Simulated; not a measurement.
# O_i (8-fold void) (0) in a 54-atom cell of MgO (Fm-3m)

Aim: the structure, spin and electronic states of O_i (8-fold void) in MgO (Fm-3m) with charge 0. The model is a cell of 54 host atoms with 1 O put in.

Main program and level: unnamed code; plane-wave PAW DFT, r2SCAN; relaxation and single points of a defect supercell.

### 1. Set-up

The cell holds 55 atoms: 27 Mg and 28 O. Its edges and angles: a = 8.925 Å, b = 8.925 Å, c = 8.925 Å, α = 60.0°, β = 60.0°, γ = 60.0°. It derives from MgO (space group Fm-3m). Nearest the centre at fractional (0.250, 0.250, 0.917): O55 at 0.00 Å, Mg25 at 1.82 Å, O2 at 1.82 Å, Mg19 at 1.82 Å, O24 at 1.82 Å, O12 at 1.82 Å, Mg7 at 1.82 Å, Mg29 at 1.82 Å.

Screening for the image-charge correction: ε∞ = 3.24, ε0 = 10.37, from a response run on this crystal (DFPT, PBEsol) at that run's own cell.

The cell's shortest repeat is 8.9 Å.

### 2. Relaxation, r2SCAN

Random displacements of about 0.05 Å break the site symmetry at the start, so that the relaxation can reach a distorted minimum if there is one. Forces are taken at one point at (¼, ¼, ¼).

A first try with fixed occupations did not converge (80 cycles in all, 76 s). This run has a Fermi–Dirac width of 0.01 eV.

q0.relax_smeared/input.yaml reads:

```yaml
crystal:
  lattice:
    - [0.0, 6.31124291, 6.31124291]
    - [6.31124291, 0.0, 6.31124291]
    - [6.31124291, 6.31124291, 0.0]
  atoms:
    - { symbol: Mg, position: [0.0, 0.0, 0.0] }
    - { symbol: O, position: [0.16666667, 0.16666667, 0.16666667] }
    - { symbol: Mg, position: [0.0, 0.0, 0.33333333] }
    - { symbol: O, position: [0.16666667, 0.16666667, 0.5] }
    - { symbol: Mg, position: [0.0, 0.0, 0.66666667] }
    - { symbol: O, position: [0.16666667, 0.16666667, 0.83333333] }
    - { symbol: Mg, position: [0.0, 0.33333333, 0.0] }
    - { symbol: O, position: [0.16666667, 0.5, 0.16666667] }
    - { symbol: Mg, position: [0.0, 0.33333333, 0.33333333] }
    - { symbol: O, position: [0.16666667, 0.5, 0.5] }
    - { symbol: Mg, position: [0.0, 0.33333333, 0.66666667] }
    - { symbol: O, position: [0.16666667, 0.5, 0.83333333] }
    - { symbol: Mg, position: [0.0, 0.66666667, 0.0] }
    - { symbol: O, position: [0.16666667, 0.83333333, 0.16666667] }
    - { symbol: Mg, position: [0.0, 0.66666667, 0.33333333] }
    - { symbol: O, position: [0.16666667, 0.83333333, 0.5] }
    - { symbol: Mg, position: [0.0, 0.66666667, 0.66666667] }
    - { symbol: O, position: [0.16666667, 0.83333333, 0.83333333] }
    - { symbol: Mg, position: [0.33333333, 0.0, 0.0] }
    - { symbol: O, position: [0.5, 0.16666667, 0.16666667] }
    - { symbol: Mg, position: [0.33333333, 0.0, 0.33333333] }
    - { symbol: O, position: [0.5, 0.16666667, 0.5] }
    - { symbol: Mg, position: [0.33333333, 0.0, 0.66666667] }
    - { symbol: O, position: [0.5, 0.16666667, 0.83333333] }
    - { symbol: Mg, position: [0.33333333, 0.33333333, 0.0] }
    - { symbol: O, position: [0.5, 0.5, 0.16666667] }
    - { symbol: Mg, position: [0.33333333, 0.33333333, 0.33333333] }
    - { symbol: O, position: [0.5, 0.5, 0.5] }
    - { symbol: Mg, position: [0.33333333, 0.33333333, 0.66666667] }
    - { symbol: O, position: [0.5, 0.5, 0.83333333] }
    - { symbol: Mg, position: [0.33333333, 0.66666667, 0.0] }
    - { symbol: O, position: [0.5, 0.83333333, 0.16666667] }
    - { symbol: Mg, position: [0.33333333, 0.66666667, 0.33333333] }
    - { symbol: O, position: [0.5, 0.83333333, 0.5] }
    - { symbol: Mg, position: [0.33333333, 0.66666667, 0.66666667] }
    - { symbol: O, position: [0.5, 0.83333333, 0.83333333] }
    - { symbol: Mg, position: [0.66666667, 0.0, 0.0] }
    - { symbol: O, position: [0.83333333, 0.16666667, 0.16666667] }
    - { symbol: Mg, position: [0.66666667, 0.0, 0.33333333] }
    - { symbol: O, position: [0.83333333, 0.16666667, 0.5] }
    - { symbol: Mg, position: [0.66666667, 0.0, 0.66666667] }
    - { symbol: O, position: [0.83333333, 0.16666667, 0.83333333] }
    - { symbol: Mg, position: [0.66666667, 0.33333333, 0.0] }
    - { symbol: O, position: [0.83333333, 0.5, 0.16666667] }
    - { symbol: Mg, position: [0.66666667, 0.33333333, 0.33333333] }
    - { symbol: O, position: [0.83333333, 0.5, 0.5] }
    - { symbol: Mg, position: [0.66666667, 0.33333333, 0.66666667] }
    - { symbol: O, position: [0.83333333, 0.5, 0.83333333] }
    - { symbol: Mg, position: [0.66666667, 0.66666667, 0.0] }
    - { symbol: O, position: [0.83333333, 0.83333333, 0.16666667] }
    - { symbol: Mg, position: [0.66666667, 0.66666667, 0.33333333] }
    - { symbol: O, position: [0.83333333, 0.83333333, 0.5] }
    - { symbol: Mg, position: [0.66666667, 0.66666667, 0.66666667] }
    - { symbol: O, position: [0.83333333, 0.83333333, 0.83333333] }
    - { symbol: O, position: [0.25, 0.25, 0.916667] }
  host:
    repeats: [3, 3, 3]
    atoms:
      - { symbol: Mg, position: [0.0, 0.0, 0.0] }
      - { symbol: O, position: [0.5, 0.5, 0.5] }
basis:
  ecutwfc: 500
  xc_grid: 2
hamiltonian:
  xc: r2scan
  pseudopotentials: { kind: paw, paw: { folder: soft_1 } }
kpoints:
  mp_grid: { grid: [1, 1, 1], shift: [0.25, 0.25, 0.25] }
scf:
  occupations: { method: fermi_dirac, width: 0.01 }
  max_iter: 80
output:
  forces: true
  charged_corrections:
    epsilon: 3.24
    static_epsilon: 10.37
    defect_position: [0.25, 0.25, 0.916667]
relax:
  f_tol: 0.02
  max_steps: 80
  random_displacement: { amplitude: 0.05, seed: 1721 }
checkpoint:
  write: "../q0.relax_smeared.run"
  compress: false
  write_wavefunctions: true
  write_every: 100000
```

On the command line:

```sh
> dft run input.yaml --threads 4 --pin off --max-ram 15073MiB --backend cpu --events-out ev --progress --plain --runs-dir out
```

Numbers of over 12 decimals in the logs are rounded to 6 here.

Log:

```text
[... repeated set-up lines and file paths are left out, and long positions are rounded to six places ...]
Engine: dft, aarch64-unknown-linux-gnu
Pseudopotentials: kind: paw
Pseudopotential: Mg, paw, valence charge 10, recommended cutoff 500 eV (meta_gga), soft_1/Mg.paw
Pseudopotential: O, paw, valence charge 6, recommended cutoff 500 eV (meta_gga), soft_1/O.paw
Functional definition: r2SCAN
  parameter k0 = 0.174
  parameter k1 = 0.065
  parameter a1 = 4.9479
  exchange = r2scan_x(k0 = k0, k1 = k1, a1 = a1)
  correlation = r2scan_c
Crystal: 55 atoms, lattice volume = 502.776 Å³
Basis set: ecut = 500 eV, 12675 PW (Γ), exchange–correlation on 144×144×144 points (8 copies of the dense FFT grid, shifted against one another)
Bands: 274, of which v1, the nominal top of the filled ones, is band 219 counted from 1 (218 counted from 0)
Symmetry: 1 space group operations
k-points: 1
Non-local potential: Mg, projectors of the file, l = 0: 3, l = 1: 2, l = 2: 1
Non-local potential: O, projectors of the file, l = 0: 2, l = 1: 2, l = 2: 1
PAW form: soft (Blöchl's): semilocal exchange-correlation on the pseudo side does not see the compensation charge
PAW frozen core: Mg, regenerated for the run's functional (the file was generated under x = pbe(κ = 0.804, μ = 0.219515), c = pbe(β = 0.066725))
PAW frozen core: O, regenerated for the run's functional (the file was generated under x = pbe(κ = 0.804, μ = 0.219515), c = pbe(β = 0.066725))
PAW one-centre angular grid: Mg, 302 points (default); XC on 224 Gauss nodes
PAW one-centre angular grid: O, 302 points (default); XC on 160 Gauss nodes
Initial density: superposition of atomic densities (chi_scale 0.1, normalization cell, long waves kept (reshape's long-wave potential 0.32 eV rms))
Initial wavefunctions: pseudopotential atomic-orbital guess
Functional: x = r2scan, c = r2scan; τ floored in thin density (d = 2e-4 eV/Å³)
SCF iter   1: F=—  HF=-67997.546523 eV  |F-HF|=—  |Δ(HF+E_count)|=         —  Δρ=8.63e-2  dr2=2.25e1  dr2_τ=2.18e0  ethr=3.10e-3  ⟨swp⟩=5.0  Hψ=932  notcnv=0  defer=40
preconditioner: auto → Resta (q_TF=auto, 2.666 Å⁻¹)  ε∞=3.2  [insulator: Δε(μ)=0.457 eV  Ē_g=16.778 eV  σ=0.010 eV  W_gap=1.00  n_scr=168 (ndim 8)  ℏωp=24.7 eV  f_vac=0.000  D(μ)=0.00/eV (n_scr^D=0)  ε∞_Penn≈3.2]
SCF iter   2: F=—  HF=-68003.987316 eV  |F-HF|=—  |Δ(HF+E_count)|=    6.44e0  Δρ=5.77e-2  dr2=1.06e1  dr2_τ=7.55e-1  ethr=3.10e-3  ⟨swp⟩=2.0  Hψ=518  notcnv=0  defer=45
SCF iter   3: F=—  HF=-68008.041524 eV  |F-HF|=—  |Δ(HF+E_count)|=    4.05e0  Δρ=5.00e-2  dr2=9.55e0  dr2_τ=8.99e-1  ethr=2.42e-3  ⟨swp⟩=2.0  Hψ=437  notcnv=0  defer=45
SCF iter   4: F=—  HF=-68007.666809 eV  |F-HF|=—  |Δ(HF+E_count)|=   3.75e-1  Δρ=2.94e-2  dr2=2.11e0  dr2_τ=1.24e-1  ethr=2.18e-3  ⟨swp⟩=3.0  Hψ=351  notcnv=0  defer=45
SCF iter   5: F=—  HF=-68007.704674 eV  |F-HF|=—  |Δ(HF+E_count)|=   3.79e-2  Δρ=2.49e-2  dr2=1.78e0  dr2_τ=1.28e-1  ethr=4.82e-4  ⟨swp⟩=2.0  Hψ=437  notcnv=0  defer=45
SCF iter   6: F=—  HF=-68007.584469 eV  |F-HF|=—  |Δ(HF+E_count)|=   1.20e-1  Δρ=1.60e-2  dr2=4.90e-1  dr2_τ=3.96e-2  ethr=4.07e-4  ⟨swp⟩=2.0  Hψ=350  notcnv=0  defer=45
SCF iter   7: F=—  HF=-68007.564985 eV  |F-HF|=—  |Δ(HF+E_count)|=   1.95e-2  Δρ=1.94e-2  dr2=1.06e0  dr2_τ=5.74e-2  ethr=1.12e-4  ⟨swp⟩=2.0  Hψ=350  notcnv=0  defer=45
SCF iter   8: F=—  HF=-68007.622783 eV  |F-HF|=—  |Δ(HF+E_count)|=   5.78e-2  Δρ=2.18e-2  dr2=1.37e0  dr2_τ=1.07e-1  ethr=1.12e-4  ⟨swp⟩=2.0  Hψ=437  notcnv=0  defer=45
SCF iter   9: F=—  HF=-68007.596225 eV  |F-HF|=—  |Δ(HF+E_count)|=   2.66e-2  Δρ=1.65e-2  dr2=7.64e-1  dr2_τ=2.78e-2  ethr=1.12e-4  ⟨swp⟩=2.0  Hψ=230  notcnv=0  defer=45
SCF iter  10: F=—  HF=-68007.564095 eV  |F-HF|=—  |Δ(HF+E_count)|=   3.21e-2  Δρ=9.89e-3  dr2=2.69e-1  dr2_τ=9.51e-3  ethr=1.12e-4  ⟨swp⟩=1.0  Hψ=229  notcnv=0  defer=45
SCF iter  11: F=—  HF=-68007.557961 eV  |F-HF|=—  |Δ(HF+E_count)|=   6.13e-3  Δρ=5.74e-3  dr2=9.18e-2  dr2_τ=3.38e-3  ethr=6.14e-5  ⟨swp⟩=1.0  Hψ=229  notcnv=0  defer=45
SCF iter  12: F=—  HF=-68007.559639 eV  |F-HF|=—  |Δ(HF+E_count)|=   1.68e-3  Δρ=8.34e-3  dr2=1.88e-1  dr2_τ=1.07e-2  ethr=2.10e-5  ⟨swp⟩=2.0  Hψ=236  notcnv=0  defer=45
SCF iter  13: F=—  HF=-68007.560041 eV  |F-HF|=—  |Δ(HF+E_count)|=   4.02e-4  Δρ=8.58e-3  dr2=2.04e-1  dr2_τ=7.06e-3  ethr=2.10e-5  ⟨swp⟩=1.0  Hψ=229  notcnv=0  defer=45
SCF iter  14: F=—  HF=-68007.556557 eV  |F-HF|=—  |Δ(HF+E_count)|=   3.48e-3  Δρ=1.01e-3  dr2=2.58e-3  dr2_τ=2.76e-4  ethr=2.10e-5  ⟨swp⟩=1.0  Hψ=229  notcnv=0  defer=45
SCF iter  15: F=—  HF=-68007.557284 eV  |F-HF|=—  |Δ(HF+E_count)|=   7.27e-4  Δρ=1.76e-3  dr2=8.88e-3  dr2_τ=4.51e-4  ethr=5.89e-7  ⟨swp⟩=2.0  Hψ=385  notcnv=0  defer=45
SCF iter  16: F=—  HF=-68007.557151 eV  |F-HF|=—  |Δ(HF+E_count)|=   1.33e-4  Δρ=3.26e-4  dr2=2.42e-4  dr2_τ=1.02e-5  ethr=5.89e-7  ⟨swp⟩=1.0  Hψ=229  notcnv=0  defer=45
SCF iter  17: F=—  HF=-68007.557153 eV  |F-HF|=—  |Δ(HF+E_count)|=   1.85e-6  Δρ=3.32e-4  dr2=3.15e-4  dr2_τ=1.69e-5  ethr=5.54e-8  ⟨swp⟩=1.0  Hψ=229  notcnv=0  defer=45
SCF iter  18: F=—  HF=-68007.557149 eV  |F-HF|=—  |Δ(HF+E_count)|=   4.07e-6  Δρ=1.24e-4  dr2=4.13e-5  dr2_τ=2.22e-6  ethr=5.54e-8  ⟨swp⟩=1.0  Hψ=229  notcnv=0  defer=45
SCF iter  19: F=-68007.557147 eV  HF=-68007.557148 eV  |F-HF|=7.49e-7  |Δ(HF+E_count)|=   9.77e-7  Δρ=2.18e-5  dr2=1.18e-6  dr2_τ=8.23e-8  ethr=2.28e-9  ⟨swp⟩=2.0  Hψ=618  notcnv=0
SCF 1 converged in 19 iterations: F = -68007.557147 eV  dr2 = 1.18e-6
  greatest PAW one-centre occupation: 1.000 electrons in one spin orbital (limit 2), on the Mg atom at site 24 (counted from 0), in its partial waves of l = 0
relax step   1: F+E_penalty+E_count = -68007.55714714 eV  Δ(F+E_penalty+E_count) = +0.000e0 eV  max|allowed force component| = 5.457e0 eV/Å  Δτ_max = 0.0000 Å  (19 SCF iters, dr2 threshold 1.00e-5 eV, accepted)
[... the SCF cycles and remarks between the steps are left out from here to the last step ...]
relax step   2: F+E_penalty+E_count = -68012.06856945 eV  Δ(F+E_penalty+E_count) = -4.511e0 eV  max|allowed force component| = 4.813e0 eV/Å  Δτ_max = 0.1873 Å  (8 SCF iters, dr2 threshold 1.00e-4 eV, accepted)
relax step   3: F+E_penalty+E_count = -68014.18924870 eV  Δ(F+E_penalty+E_count) = -2.121e0 eV  max|allowed force component| = 3.440e0 eV/Å  Δτ_max = 0.2000 Å  (7 SCF iters, dr2 threshold 1.00e-4 eV, accepted)
relax step   4: F+E_penalty+E_count = -68015.42575348 eV  Δ(F+E_penalty+E_count) = -1.237e0 eV  max|allowed force component| = 2.088e0 eV/Å  Δτ_max = 0.1966 Å  (6 SCF iters, dr2 threshold 1.00e-4 eV, accepted)
relax step   5: F+E_penalty+E_count = -68016.06597152 eV  Δ(F+E_penalty+E_count) = -6.402e-1 eV  max|allowed force component| = 1.124e0 eV/Å  Δτ_max = 0.1952 Å  (6 SCF iters, dr2 threshold 1.00e-4 eV, accepted)
relax step   6: F+E_penalty+E_count = -68016.77732984 eV  Δ(F+E_penalty+E_count) = -7.114e-1 eV  max|allowed force component| = 4.404e-1 eV/Å  Δτ_max = 0.2000 Å  (6 SCF iters, dr2 threshold 1.00e-4 eV, accepted)
relax step   7: F+E_penalty+E_count = -68017.00535268 eV  Δ(F+E_penalty+E_count) = -2.280e-1 eV  max|allowed force component| = 1.215e-1 eV/Å  Δτ_max = 0.1561 Å  (6 SCF iters, dr2 threshold 2.98e-5 eV, accepted)
relax step   8: F+E_penalty+E_count = -68017.00960744 eV  Δ(F+E_penalty+E_count) = -4.255e-3 eV  max|allowed force component| = 5.924e-2 eV/Å  Δτ_max = 0.0120 Å  (5 SCF iters, dr2 threshold 1.12e-6 eV, accepted)
relax step   9: F+E_penalty+E_count = -68017.01031665 eV  Δ(F+E_penalty+E_count) = -7.092e-4 eV  max|allowed force component| = 2.829e-2 eV/Å  Δτ_max = 0.0036 Å  (5 SCF iters, accepted)
SCF iter   1: F=—  HF=-68017.009831 eV  |F-HF|=—  |Δ(HF+E_count)|=         —  Δρ=3.51e-4  dr2=2.00e-4  dr2_τ=9.15e-4  ethr=2.59e-7  ⟨swp⟩=4.0  Hψ=568  notcnv=0  defer=46
SCF iter   2: F=—  HF=-68017.009857 eV  |F-HF|=—  |Δ(HF+E_count)|=   2.62e-5  Δρ=1.70e-4  dr2=3.51e-5  dr2_τ=7.97e-6  ethr=4.58e-8  ⟨swp⟩=2.0  Hψ=429  notcnv=0  defer=46
SCF iter   3: F=—  HF=-68017.010456 eV  |F-HF|=—  |Δ(HF+E_count)|=   5.99e-4  Δρ=7.39e-5  dr2=6.89e-6  dr2_τ=9.30e-7  ethr=8.02e-9  ⟨swp⟩=2.0  Hψ=339  notcnv=0  defer=46
SCF iter   4: F=—  HF=-68017.010461 eV  |F-HF|=—  |Δ(HF+E_count)|=   5.16e-6  Δρ=7.42e-6  dr2=1.22e-7  dr2_τ=1.38e-8  ethr=1.57e-9  ⟨swp⟩=2.0  Hψ=443  notcnv=0  defer=46
SCF iter   5: F=-68017.010461 eV  HF=-68017.010461 eV  |F-HF|=1.28e-8  |Δ(HF+E_count)|=   1.03e-7  Δρ=2.63e-6  dr2=2.31e-8  dr2_τ=3.52e-9  ethr=2.28e-11  ⟨swp⟩=4.0  Hψ=827  notcnv=0
SCF 10 converged in 5 iterations: F = -68017.010461 eV  dr2 = 2.31e-8
relax step  10: F+E_penalty+E_count = -68017.01046084 eV  Δ(F+E_penalty+E_count) = -1.442e-4 eV  max|allowed force component| = 8.859e-3 eV/Å  Δτ_max = 0.0022 Å  (5 SCF iters, accepted)
NSCF: frozen V_eff on 1 k-points
the band table was solved once a step of the walk had ended and its energy, with any forces and stress, was formed, with the checks that follow a solve (1030 applications of the Hamiltonian). They found nothing against the state; [...]
iter 1 solved again at ethr=5.25e-12 eV; its pass at ethr=3.10e-3 eV (dr2=2.30e-8 eV) is discarded
SCF iter   1: F=—  HF=-68017.010461 eV  |F-HF|=—  |Δ(HF+E_count)|=         —  Δρ=2.63e-6  dr2=2.31e-8  dr2_τ=3.52e-9  ethr=5.25e-12  ⟨swp⟩=1.0  Hψ=764  notcnv=0
SCF iter   2: F=-68017.010461 eV  HF=-68017.010461 eV  |F-HF|=1.06e-9  |Δ(HF+E_count)|=   3.25e-9  Δρ=7.16e-7  dr2=2.03e-9  dr2_τ=4.76e-10  ethr=5.25e-12  ⟨swp⟩=3.0  Hψ=608  notcnv=0
SCF 11 converged in 2 iterations: F = -68017.010461 eV  dr2 = 2.03e-9
NSCF: frozen V_eff on 1 k-points
the band table was solved once a step of the walk had ended and its energy, with any forces and stress, was formed, with the checks that follow a solve (789 applications of the Hamiltonian). They found nothing against the state; [...]
SCF converged after 2 iterations
Free energy (F): -68017.010461 eV
Harris-Foulkes:  -68017.010461 eV  (|F-HF|=1.06e-9)
Internal energy: -68017.010461 eV  (E = F + TS)
E sigma→0 (E₀):  -68017.010461 eV
Fermi energy:    11.157427 eV
--- Per-component energies (eV) ---
  E_band       = -8375.661300
  E_kinetic    = 6790.939221
  E_local      = -45904.266109  (includes V_loc(G=0)·N_el)
  E_nonlocal   = 6714.773242
  E_hartree    = 15271.363302
  E_xc         = -2740.283327
  E_vxc        = -3946.943467  (∫ρ·V_xc dr)
  E_paw        = -12832.205245  (= ΣΔE_a)
  E_vpaw       = -2824.450385  (= ΣTr[D̂ρ^β])
  E_aug_tail   = 0.007614  (compensation charges beyond the density's cutoff)
  E_vtau       = 251.552130  (kinetic-family band-sum trace: ∫τ·v_τ [+ j·A + Jᵃ·Aᵃ] dr)
  E_ewald      = -35315.737189
  E_core_change = -1.601969  (= ΣΔE_core)
  E_smearing   = -0.000000  (= −TS)
  E_closure    = 0.000000  (closes the sum)
  Σ components = -68017.010461   (vs F -68017.010461, Δ=0.00e0)
--- Forces (eV/Å), atoms counted from 1 ---
  atom   1  Mg     0.00231285     0.00057693     0.00375489
  atom   2  O      0.00115019    -0.00345254     0.00506764
  [... 3 atoms left out ...]
  atom   6  O      0.00468074     0.00048283     0.00437887
  atom   7  Mg     0.00021970    -0.00066634    -0.00340597
  atom   8  O      0.00196179     0.00001496    -0.00063798
  [... 3 atoms left out ...]
  atom  12  O      0.00007322    -0.00079556    -0.00136135
  [... 6 atoms left out ...]
  atom  19  Mg    -0.00210117     0.00189986    -0.00066233
  [... 4 atoms left out ...]
  atom  24  O      0.00376022    -0.00308552     0.00107323
  atom  25  Mg    -0.00139884     0.00266030    -0.00213710
  [... 3 atoms left out ...]
  atom  29  Mg    -0.00288850    -0.00014766    -0.00019339
  [... 25 atoms left out ...]
  atom  55  O     -0.00815432     0.00925986    -0.00478959
  max |Σ_I F_I| component: 2.73e-2 eV/Å
--- Band table (eV) ---
  k-point 0: bands = ["-67.1726", "-67.1710", "-67.1706", "-67.1692", [... 266 left out ...] "21.5243", "21.5710", "21.6338", "21.6364"]
--- Relaxed structure (10 steps of the walk, 10 accepted, 0 SCFs on fresh bases) ---
  F+E_penalty+E_count = -68017.01046084 eV   max|allowed force component| = 8.859e-3 eV/Å
  atoms:
    - { symbol: Mg, position: [0.002282, -0.004445, 0.000514] }
    - { symbol: O, position: [0.168459, 0.152664, 0.176717] }
    [... 3 atoms left out ...]
    - { symbol: O, position: [0.167880, 0.153260, 0.835344] }
    - { symbol: Mg, position: [-0.007252, 0.316516, 0.011972] }
    - { symbol: O, position: [0.167851, 0.495494, 0.166815] }
    [... 3 atoms left out ...]
    - { symbol: O, position: [0.134283, 0.592751, 0.801638] }
    [... 6 atoms left out ...]
    - { symbol: Mg, position: [0.334838, -0.005783, 0.002325] }
    [... 4 atoms left out ...]
    - { symbol: O, position: [0.509234, 0.152695, 0.835930] }
    - { symbol: Mg, position: [0.345678, 0.316211, 0.013108] }
    [... 3 atoms left out ...]
    - { symbol: Mg, position: [0.344475, 0.316550, 0.660258] }
    [... 25 atoms left out ...]
    - { symbol: O, position: [0.200942, 0.398705, 0.868539] }
```

Run time: 2.2 min. Hardware: 4 threads of Arm Neoverse V1, shared host; peak memory 1.5 GiB.

The steps of the relaxation:

| step | energy less that of the first step (eV) | largest force component (eV/Å) |
| --- | --- | --- |
| 1 | 0.0000 | 5.4574 |
| 2 | -4.5114 | 4.8135 |
| 3 | -6.6321 | 3.4401 |
| 4 | -7.8686 | 2.0883 |
| 5 | -8.5088 | 1.1238 |
| 6 | -9.2202 | 0.4404 |
| 7 | -9.4482 | 0.1215 |
| 8 | -9.4525 | 0.0592 |
| 9 | -9.4532 | 0.0283 |
| 10 | -9.4533 | 0.0089 |

The atoms that moved most (Å, from the sites as typed, ahead of the random displacement, the mean shift of all atoms taken out):

| atom | dx | dy | dz | length |
| --- | --- | --- | --- | --- |
| O55 | 0.632 | -0.612 | 0.631 | 1.083 |
| O12 | 0.383 | -0.403 | 0.383 | 0.675 |
| Mg25 | -0.028 | 0.162 | -0.028 | 0.167 |
| Mg7 | -0.033 | 0.031 | -0.150 | 0.156 |
| Mg29 | -0.149 | 0.031 | -0.033 | 0.156 |
| Mg17 | -0.010 | -0.124 | -0.011 | 0.125 |
| Mg35 | -0.005 | 0.007 | 0.112 | 0.112 |
| Mg13 | 0.111 | 0.007 | -0.005 | 0.112 |

The largest force component ends at 0.0089 eV/Å, within the tolerance of 0.02 eV/Å. The energy fell by 9.45 eV, counted from the randomly displaced start.

Neighbours of O55 at the end:

| atom | distance (Å) |
| --- | --- |
| O12 | 1.414 |
| Mg25 | 1.908 |
| Mg7 | 1.917 |
| Mg29 | 1.918 |
| O2 | 2.504 |
| O24 | 2.505 |
| O6 | 2.521 |
| Mg13 | 2.702 |
| Mg35 | 2.703 |
| Mg17 | 2.730 |

Among the atoms that came to bonding distance: O12–O55 1.41 Å (from 1.82).

[end of part 1 of 2]

[Logs are printed without paths, hosts, clocks, repeated set-up lines and the standing remarks that a program may print on its own settings, such as how far it seeks lower states.]

[Hosts, paths, dates, database ids (printed as entryN), source tags and the programs' standing remarks are cut or masked in the printed files.]

[A defect's name tells the site on which it was built; relaxed atoms can leave that site.]

[For some hosts the program warned that the k-mesh of the response run may be too coarse for force constants and the static dielectric constant; such warnings are not shown here.]
